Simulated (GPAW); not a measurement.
**Cost against accuracy in the optics of AgCl (Chlorargyrite)**

How far do the settings move the optical read-outs of AgCl (Chlorargyrite)? The cell comes from an older database entry, whose edges can differ from later determinations, mostly by under a per cent.

Calculated with GPAW 26.7.0; DFT, PBE, plane-wave PAW (GPAW data sets), scalar-relativistic, RPA, optical limit.

This is a report of a sequence of runs, with most program output left out.

The database entry behind the starting cell differs from later determinations by our own check (an axis about 1.4 % short against later determinations), so it need not match the best structure at ambient conditions.

## 1. The structure

Symmetry: Fm-3m, No. 225, cubic system. The conventional cell has a = 5.470 Å, b = 5.470 Å, c = 5.470 Å, α = 90.00°, β = 90.00°, γ = 90.00°. Ag has 6 Cl at 2.73 Å nearest. Nearest to Cl lie 6 Ag at 2.73 Å. Farther neighbours and most contacts between anions are not listed.

Structure file:

```
Ag Cl
1.0
     0.00000    2.73500    2.73500
     2.73500    0.00000    2.73500
     2.73500    2.73500    0.00000
Ag Cl
1 1
Direct
  0.00000 0.00000 0.00000
  0.50000 0.50000 0.50000
```

## 2. Ground state

The self-consistent density comes first; it also tells whether there is a gap, which decides the occupations and the need for a Drude term.

This step: DFT, PBE, plane-wave PAW (GPAW data sets), scalar-relativistic, ground state (GPAW 26.7.0).

The input, gs.py:

```python
from ase import Atoms
from ase.dft.bandgap import bandgap
from gpaw import GPAW, PW, FermiDirac

atoms = Atoms(['Ag', 'Cl'],
              cell=[[0.000000000000, 2.735000000000, 2.735000000000],
                    [2.735000000000, 0.000000000000, 2.735000000000],
                    [2.735000000000, 2.735000000000, 0.000000000000]],
              scaled_positions=[[0.000000000000, 0.000000000000, 0.000000000000],
                                [0.500000000000, 0.500000000000, 0.500000000000]],
              pbc=[True, True, True])
atoms.calc = GPAW(mode=PW(500), xc='PBE', kpts={'size': (7, 7, 7), 'gamma': True},
                  occupations=FermiDirac(0.05), maxiter=150, txt='gs.txt')
print('energy (eV)', atoms.get_potential_energy())
print('Fermi level (eV)', atoms.calc.get_fermi_level())
print('valence electrons', atoms.calc.get_number_of_electrons())
print('gap (eV)', bandgap(atoms.calc, output=None)[0])
print('direct gap (eV)', bandgap(atoms.calc, direct=True, output=None)[0])
atoms.calc.write('gs.gpw')
```

Started as:

```sh
$ OMP_NUM_THREADS=1 python gs.py
```

Elapsed: 5.1 s, on 1 thread of Arm Neoverse V2, shared host; peak memory 0.12 GiB.

Numbers from this step:

- energy: -5.455 eV
- Fermi energy: 5.074 eV
- gap on the k-mesh: 0.9650 eV
- direct gap on the mesh: 3.373 eV
- electrons: 24

There is a gap, 0.97 eV on this mesh (points off the mesh can give less), so no carriers' term is needed.

## 3. Bands for the response

The response needs many more empty bands than the density does.

This step: DFT, PBE, plane-wave PAW (GPAW data sets), scalar-relativistic, bands at fixed density (GPAW 26.7.0).

The input, nscf.py:

```python
from ase.dft.bandgap import bandgap
from gpaw import GPAW, FermiDirac

calc = GPAW('gs.gpw').fixed_density(kpts={'size': (12, 12, 12), 'gamma': True}, nbands=40, convergence={'bands': 34},
                                    occupations=FermiDirac(0.001), txt='nscf.txt')
print('gap (eV)', bandgap(calc, output=None)[0])
print('direct gap (eV)', bandgap(calc, direct=True, output=None)[0])
print('top band over the Fermi level (eV)', min(calc.get_eigenvalues(kpt=k)[33] for k in range(len(calc.get_ibz_k_points()))) - calc.get_fermi_level())
calc.write('full.gpw', mode='all')
```

Started as:

```sh
$ OMP_NUM_THREADS=1 python nscf.py
```

The job ended after 42 s (1 thread; peak memory 0.2 GiB).

Read-outs, printed or worked out from the files:

| Property | Result |
| --- | --- |
| gap on the k-mesh | 0.8824 eV |
| direct gap on the mesh | 3.189 eV |

## 4. Dielectric function, RPA

Transitions between filled and empty bands, summed over the zone, give the optical response, so mesh, band count and broadening shape it.

The induced potential is part of this response.

This step: DFT, PBE, plane-wave PAW (GPAW data sets), scalar-relativistic, RPA, optical limit (GPAW 26.7.0).

The input, df.py:

```python
from gpaw.response.df import DielectricFunction

df = DielectricFunction('full.gpw', frequencies={'type': 'nonlinear', 'domega0': 0.03, 'omega2': 8},
                        ecut=50,
                        eta=0.1,
                        nbands=34,
                        txt='df.txt')
for direction in ['x']:
    df.get_dielectric_function(xc='RPA', direction=direction, filename=f'df_{direction}.csv')
```

Started as:

```sh
$ OMP_NUM_THREADS=1 python df.py
```

Elapsed: 7.1 s, on 1 thread; peak memory 0.24 GiB.

This step gave:

```
electronic dielectric constant ε∞, mean over x, y and z (by symmetry where fewer were run) : 4.907
main peak of Im epsilon, first axis                                                        : 4.675 eV
```

The Im ε, E ∥ x has structure finer than the step of the table below, so its rows give means over 1 eV, whole bins alone (the curve runs from 0 to 29.9 eV). Peaks (eV: height): 4.7: 7.53, 6.0: 4.56, 8.8: 4.66.

Values under the direct gap are tails of Lorentzian lines. Table of Im ε, E ∥ x by photon energy; means over each step:

photon energy (eV), Im ε, E ∥ x and a bar:
```
        1       0.03 
        2       0.09 
        3       1.06 #####
        4       3.99 ##################
        5       6.60 ##############################
        6       3.76 #################
        7       3.05 ##############
        8       3.65 #################
        9       3.78 #################
       10       3.08 ##############
       11       2.13 ##########
       12       2.08 #########
       13       1.93 #########
       14       1.39 ######
       15       1.02 #####
       16       0.88 ####
       17       0.64 ###
       18       0.66 ###
       19       0.64 ###
       20       0.75 ###
       21       0.82 ####
       22       0.61 ###
       23       0.53 ##
       24       0.49 ##
       25       0.49 ##
       26       0.45 ##
       27       0.41 ##
       28       0.48 ##
       29       0.44 ##
```

## 5. Broadening, 0.02 eV

The broadening is typed; it stands in for lifetimes and for the finite mesh, and it sets peak heights.

Changes to df.py since step 4:

```diff
@@ -4,3 +4,3 @@
                         ecut=50,
-                        eta=0.1,
+                        eta=0.02,
                         nbands=34,
```

Started as:

```sh
$ OMP_NUM_THREADS=1 python df.py
```

The job ended after 7.1 s (1 thread; peak memory 0.24 GiB).

This step gave:

* electronic dielectric constant ε∞, mean over x, y and z (by symmetry where fewer were run): 4.909
* centre of weight of the strongest loss peak in the window: 16.68 eV

The sum runs over mesh points 0.17 Å⁻¹ apart with no interpolation, so peaks are partly noise of the mesh and static values carry its error.

The Im ε has structure finer than the step of the table below, so its rows give means over 1 eV, whole bins alone (the curve runs from 0 to 29.9 eV). Peaks (eV: height): base run 4.7: 7.53, 6.0: 4.56, 8.8: 4.66; broadening, 0.02 eV 3.5: 6.93, 3.8: 6.60, 4.2: 6.55, 4.7: 10.4, 4.9: 8.43, 5.2: 9.26, 6.0: 6.03.

The runs together. Im ε against photon energy; means over each step:

```csv
photon energy (eV),base run,"broadening, 0.02 eV"
1,0.0283,0.00566
2,0.0867,0.0174
3,1.06,1.02
4,3.99,3.90
5,6.60,7.22
6,3.76,3.65
7,3.05,2.98
8,3.65,3.72
9,3.78,3.85
10,3.08,3.15
11,2.13,2.06
12,2.08,2.11
13,1.93,1.95
14,1.39,1.38
15,1.02,1.00
16,0.884,0.877
17,0.644,0.622
18,0.659,0.654
19,0.643,0.627
20,0.745,0.750
21,0.824,0.846
22,0.611,0.600
23,0.530,0.527
24,0.491,0.485
25,0.489,0.490
26,0.454,0.458
27,0.408,0.399
28,0.484,0.492
29,0.445,0.438
```

ε∞ stays at 4.91, at about the same cost with the bands' step included (this step alone took 7.1 s, against 7.1 s).

## 6. Bootstrap kernel with scissors of 1 eV

The bootstrap kernel takes its long-range strength from the dielectric function itself, with no typed parameter.

This step: DFT, PBE, plane-wave PAW (GPAW data sets), scalar-relativistic, linear-response TDDFT with the bootstrap kernel, optical limit (GPAW 26.7.0).

The input, df.py:

```python
from gpaw.response.df import DielectricFunction

df = DielectricFunction('full.gpw', frequencies={'type': 'nonlinear', 'domega0': 0.03, 'omega2': 8},
                        ecut=50,
                        eta=0.1,
                        nbands=34,
                        eshift=1,
                        txt='df.txt')
for direction in ['x']:
    df.get_dielectric_function(xc='Bootstrap', direction=direction, filename=f'df_{direction}.csv')
```

Started as:

```sh
$ OMP_NUM_THREADS=1 python df.py
```

Elapsed: 7.3 s, on 1 thread; peak memory 0.24 GiB.

This step gave:

| Item | Value |
| --- | --- |
| electronic dielectric constant ε∞, mean over x, y and z (by symmetry where fewer were run) | 5.127 |
| main peak of Im epsilon, first axis | 5.551 eV |

The Im ε has structure finer than the step of the table below, so its rows give means over 1 eV, whole bins alone (the curve runs from 0 to 29.9 eV). Peaks (eV: height): base run 4.7: 7.53, 6.0: 4.56, 8.8: 4.66; bootstrap kernel with scissors of 1 eV 4.5: 6.66, 4.8: 8.34, 5.6: 10.7, 7.0: 4.95, 9.2: 4.52.

The runs together. Im ε against photon energy; means over each step:

```csv
photon energy (eV),base run,bootstrap kernel with scissors of 1 eV
1,0.0283,0.0228
2,0.0867,0.0585
3,1.06,0.158
4,3.99,2.35
5,6.60,7.70
6,3.76,7.49
7,3.05,3.91
8,3.65,3.19
9,3.78,4.01
10,3.08,3.51
11,2.13,2.84
12,2.08,1.87
13,1.93,1.95
14,1.39,1.71
15,1.02,1.22
16,0.884,0.932
17,0.644,0.809
18,0.659,0.606
19,0.643,0.635
20,0.745,0.626
21,0.824,0.741
22,0.611,0.786
23,0.530,0.581
24,0.491,0.509
25,0.489,0.477
26,0.454,0.473
27,0.408,0.436
28,0.484,0.402
29,0.445,0.472
```

ε∞ goes from 4.91 to 5.13 and the main peak goes from 4.67 to 5.55 eV, at about the same cost with the bands' step included (this step alone took 7.3 s, against 7.1 s). Kernel and scissors change together here, so their effects are mixed.

## 7. Scissors of 1.5 eV

A scissors shift moves all empty bands up rigidly, as a cheap stand-in for the quasiparticle correction.

This step: DFT, PBE, plane-wave PAW (GPAW data sets), scalar-relativistic, RPA, optical limit (GPAW 26.7.0).

The input, df.py:

```python
from gpaw.response.df import DielectricFunction

df = DielectricFunction('full.gpw', frequencies={'type': 'nonlinear', 'domega0': 0.03, 'omega2': 8},
                        ecut=50,
                        eta=0.1,
                        nbands=34,
                        eshift=1.5,
                        txt='df.txt')
for direction in ['x']:
    df.get_dielectric_function(xc='RPA', direction=direction, filename=f'df_{direction}.csv')
```

Started as:

```sh
$ OMP_NUM_THREADS=1 python df.py
```

Wall time 7.2 s (1 thread); peak memory 0.24 GiB.

Read-outs, printed or worked out from the files:

* electronic dielectric constant ε∞, mean over x, y and z (by symmetry where fewer were run): 4.170
* main peak of Im epsilon, first axis: 6.178 eV

The Im ε has structure finer than the step of the table below, so its rows give means over 1 eV, whole bins alone (the curve runs from 0 to 29.9 eV). Peaks (eV: height): base run 4.7: 7.53, 6.0: 4.56, 8.8: 4.66; scissors of 1.5 eV 6.2: 7.57, 7.6: 4.60, 10.3: 4.69.

The runs together. Im ε against photon energy; means over each step:

```csv
photon energy (eV),base run,scissors of 1.5 eV
1,0.0283,0.0117
2,0.0867,0.0278
3,1.06,0.0593
4,3.99,0.204
5,6.60,2.52
6,3.76,5.89
7,3.05,4.88
8,3.65,3.63
9,3.78,3.04
10,3.08,4.21
11,2.13,3.11
12,2.08,2.90
13,1.93,1.85
14,1.39,2.10
15,1.02,1.70
16,0.884,1.17
17,0.644,1.01
18,0.659,0.745
19,0.643,0.620
20,0.745,0.682
21,0.824,0.660
22,0.611,0.858
23,0.530,0.710
24,0.491,0.591
25,0.489,0.499
26,0.454,0.508
27,0.408,0.489
28,0.484,0.402
29,0.445,0.474
```

ε∞ goes from 4.91 to 4.17 and the main peak goes from 4.67 to 6.18 eV, at about the same cost with the bands' step included (this step alone took 7.2 s, against 7.1 s).

## 8. Runs side by side

Times include the step that made the bands; memory is that of the last step alone.

Times are for 1 thread of Arm Neoverse V2, shared host. The series side by side:

```csv
no.,run,"electronic dielectric constant ε∞, mean over x, y and z (by symmetry where fewer were run)",time,memory (GiB)
1,"dielectric function, RPA",4.907,50 s,0.24
2,"broadening, 0.02 eV (k not converged)",4.909,50 s,0.24
3,bootstrap kernel with scissors of 1 eV,5.127,50 s,0.24
4,scissors of 1.5 eV,4.170,50 s,0.24
```

## 9. Results

```yaml
electronic_dielectric_constant_eps_infinity_mean_over_x_y_and_z_by_symmetry_where_fewer_were_run_rpa: 4.91
main_peak_of_im_epsilon_first_axis: 4.67 eV
```

ε∞ moves most in “scissors of 1.5 eV” (-15 %) and “bootstrap kernel with scissors of 1 eV” (+4 %). It changes by under 1 % in “broadening, 0.02 eV”. On the mesh the gap is 0.88 eV and the least direct gap 3.19 eV, so on this mesh the band edges lie at different points. Across the runs of step 8 the electronic dielectric constant ε∞, mean over x, y and z (by symmetry where fewer were run) runs from 4.17 (scissors of 1.5 eV) to 5.13 (bootstrap kernel with scissors of 1 eV). In the base spectrum excitons and phonon-assisted transitions are missing; PBE gaps are as a rule too small, which pulls the onset down and ε∞ up. Long-range and bootstrap kernels model the attraction of electron and hole only roughly. The sum runs over mesh points, so small or evenly spaced maxima can still be ripples of the mesh. In this version of GPAW the matrix elements of the optical limit are incomplete, which can lower ε − 1 by up to a tenth where first-row anions or d states rule, and shift it by more in d metals.

[Machine, clock and banner lines and Python warnings are left out of the logs.]

[Logs are printed without paths, hosts, clocks, repeated set-up lines and the standing remarks that a program may print on its own settings, such as how far it seeks lower states.]

[Hosts, paths, dates, database ids (printed as entryN), source tags and the programs' standing remarks are cut or masked in the printed files.]
